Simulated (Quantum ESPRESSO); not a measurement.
## NiS: exchange couplings by hand from total energies

Aim: get Heisenberg couplings of NiS from the energies of collinear orders, with pencil and paper, and test them on an order left out of the fit.

Program: Quantum ESPRESSO 7.5. Level of theory: PBE with U = 6 eV on Ni d (ortho-atomic projectors); plane waves with GBRV 1.5 PBE potentials, no spin-orbit coupling. Results are calculated unless marked as measured.

The database entry behind the starting cell differs from later determinations by our own check (about 0.4 % short), so it need not match the best structure at ambient conditions.

### 1. The structure

It takes space group P6_3/mmc (No. 194, hexagonal). Conventional cell: a = 3.425 Å, b = 3.425 Å, c = 5.340 Å, α = 90.00°, β = 90.00°, γ = 120.00°. Nearest to Ni lie 6 S at 2.39 Å and 2 Ni at 2.67 Å. S has 6 Ni at 2.39 Å nearest. Farther neighbours and most contacts between anions are not listed.

As a file:

```cif
data_structure
_symmetry_space_group_name_H-M 'P6_3/mmc'
_symmetry_Int_Tables_number 194
_cell_length_a 3.4250
_cell_length_b 3.4250
_cell_length_c 5.3400
_cell_angle_alpha 90.000
_cell_angle_beta 90.000
_cell_angle_gamma 120.000
_cell_volume 54.25
loop_
_atom_site_label
_atom_site_type_symbol
_atom_site_symmetry_multiplicity
_atom_site_Wyckoff_symbol
_atom_site_fract_x
_atom_site_fract_y
_atom_site_fract_z
_atom_site_occupancy
Ni1 Ni 2 a 0.00000 0.00000 0.00000 1
S1 S 2 c 0.33333 0.66667 0.25000 1
```

The cell comes from the Crystallography Open Database.

### 2. The parallel order

All energies count from this run.

The input, pw.in:

```
&CONTROL
  calculation = 'scf'
  prefix = 'pwscf'
  outdir = './tmp'
  pseudo_dir = './pseudo'
  disk_io = 'nowf'
/
&SYSTEM
  ibrav = 0
  celldm(1) = 8
  nat = 4
  ntyp = 2
  ecutwfc = 40
  ecutrho = 280
  nbnd = 35
  occupations = 'smearing'
  smearing = 'fd'
  degauss = 0.00367493
  nspin = 2
  starting_magnetization(1) = 0.1111
  starting_magnetization(2) = 0
/
&ELECTRONS
  conv_thr = 8d-09
  electron_maxstep = 150
  mixing_beta = 0.3
/
ATOMIC_SPECIES
Ni     58.6934 ni_pbe_v1.4.uspp.F.UPF
S      32.0600 s_pbe_v1.4.uspp.F.UPF
CELL_PARAMETERS alat
   0.8090389971054    0.0000000000000    0.0000000000000
  -0.4045194985527    0.7006483241546    0.0000000000000
   0.0000000000000    0.0000000000000    1.2613921881877
ATOMIC_POSITIONS crystal
Ni      0.0000000000    0.0000000000    0.0000000000
Ni      0.0000000000    0.0000000000    0.5000000000
S       0.3333333333    0.6666666667    0.2500000000
S       0.6666666667    0.3333333333    0.7500000000
K_POINTS automatic
10 10 6 0 0 0
HUBBARD {ortho-atomic}
U Ni-3d 6.0000
```

Launch:

```console
OMP_NUM_THREADS=1 mpirun -n 8 pw.x -nk 8 -in pw.in > pw.out
```

Log:

```text
Program PWSCF v.7.5 starts
     [... lines left out ...]
     number of atoms/cell      =            4
     [... lines left out ...]
     number of electrons       =        48.00
     number of Kohn-Sham states=           35
     kinetic-energy cutoff     =      40.0000  Ry
     charge density cutoff     =     280.0000  Ry
     scf convergence threshold =      8.0E-09
     [... lines left out ...]
     24 Sym. Ops., with inversion, found (12 have fractional translation)
     [... lines left out ...]
     number of k points=    56  Fermi-Dirac smearing, width (Ry)=  0.0037
     [... lines left out ...]
     iteration # 42     ecut=    40.00 Ry     beta= 0.30
     [... lines left out ...]
     Magnetic moment per site  (integrated on atomic sphere of radius R)
     atom   1 (R=0.232)  charge= 16.3089  magn=  1.5670
     atom   2 (R=0.232)  charge= 16.3089  magn=  1.5670
     atom   3 (R=0.232)  charge=  4.1686  magn=  0.2794
     atom   4 (R=0.232)  charge=  4.1686  magn=  0.2794
     [... lines left out ...]
     Tr[ns(  1)] (up, down, total) =   4.94810  3.41801  8.36611
     [... lines left out ...]
     Tr[ns(  2)] (up, down, total) =   4.94810  3.41801  8.36611
     [... lines left out ...]
     the Fermi energy is    12.9688 ev
!    total energy              =    -734.45897013 Ry
     estimated scf accuracy    <          1.6E-09 Ry
     smearing contrib. (-TS)   =      -0.00038993 Ry
     [... lines left out ...]
     total magnetization       =     3.94 Bohr mag/cell
     absolute magnetization    =     3.95 Bohr mag/cell
     convergence has been achieved in  42 iterations
   JOB DONE.
```

It took 2.1 min on 8 MPI ranks of Arm Neoverse N1, shared host; peak memory 0.74 GiB; 17 min of CPU time.

Spin moment in the atom's sphere by atom:

| atom | spin moment in the atom's sphere (μB) |
| --- | --- |
| Ni1 | 1.57 |
| Ni2 | 1.57 |
| S3 | 0.28 |
| S4 | 0.28 |

Numbers from this step:

```yaml
smearing_term_ts: 0.005305 eV
magnetization: 3.936 μB
absolute_magnetization: 3.954 μB
final_state: ferromagnetic
```

### 3. The orders used for the fit

The other orders were run with the same settings, on meshes that hold the same points. Free energies are divided by the number of Ni atoms; q is in fractions of the reciprocal vectors of the first run's cell.

| order | atoms | mesh | free energy (eV) | eV per Ni | largest moment (μB) |
| --- | --- | --- | --- | --- | --- |
| F ++ | 4 | 10×10×6 | -9992.8234 | -4996.4117 | 1.57 |
| AF q=(0,1/2,0) +-+- | 8 | 10×5×6 | -19986.2157 | -4996.5539 | 1.43 |
| AF +- | 4 | 10×10×6 | -9993.3531 | -4996.6765 | 1.38 |

### 4. Counting neighbours

With E = −Σ J e_i·e_j over ordered pairs of unit vectors, turning a neighbour from parallel to opposed costs 2J a Ni atom. So an order lies 2 Σ n J over the parallel one, n being the opposed neighbours in each shell.

| shell | distance (Å) | neighbours | opposed in AF q=(0,1/2,0) +-+- | opposed in AF +- | opposed in AF q=(0,0,1/2) +-+- | opposed in AF q=(0,1/2,0) +--+ |
| --- | --- | --- | --- | --- | --- | --- |
| J1 | 2.67 | 2 | 0 | 2 | 1 | 2 |
| J2 | 3.42 | 6 | 4 | 0 | 0 | 4 |
| J3 | 4.34 | 12 | 8 | 12 | 6 | 4 |

Only J1 and J2 are kept.

### 5. Solving

```
2 × 4 × J2 = -142.3 meV    (AF q=(0,1/2,0) +-+-)
2 × 2 × J1 = -264.8 meV    (AF +-)
J1 = -66.20 meV
J2 = -17.79 meV
```

### 6. The test

The couplings now give the orders that were left out:

```
2 × 1 × (-66.20) = -132.4 meV    (AF q=(0,0,1/2) +-+-)
2 × 2 × (-66.20) + 2 × 4 × (-17.79) = -407.1 meV    (AF q=(0,1/2,0) +--+)
```

The runs themselves:

| order | atoms | mesh | free energy (eV) | eV per Ni | largest moment (μB) | over the parallel order (meV) | foretold (meV) |
| --- | --- | --- | --- | --- | --- | --- | --- |
| AF q=(0,0,1/2) +-+- | 8 | 10×10×3 | -19986.3250 | -4996.5812 | 1.45 | -169.6 | -132.4 |
| AF q=(0,1/2,0) +--+ | 8 | 10×5×6 | -19986.2627 | -4996.5657 | 1.47 | -154.0 | -407.1 |

### 7. Outcome

```json
{"J1 (Ni–Ni at 2.67 Å)": "-66.2 meV", "J2 (Ni–Ni at 3.42 Å)": "-17.8 meV", "largest miss on the orders left out": "253 meV"}
```

**Reading.** The model misses the 2 orders left out by 253 meV at most, 96 % of the largest energy difference, so it fails: these couplings alone don't describe the crystal. The largest moment changes by 12 % between the orders. Shells that were dropped are folded into the couplings or show in the miss.

[Logs and program files are shortened in this print: banners, set-up blocks, solver, clock and traceback lines can be left out without a mark of their own.]

[Logs are printed without paths, hosts, clocks, repeated set-up lines and the standing remarks that a program may print on its own settings, such as how far it seeks lower states.]

[Hosts, paths, dates, database ids (printed as entryN), source tags and the programs' standing remarks are cut or masked in the printed files.]

[Where a cell is said to come from a database of computed structures, the database is the Materials Project.]
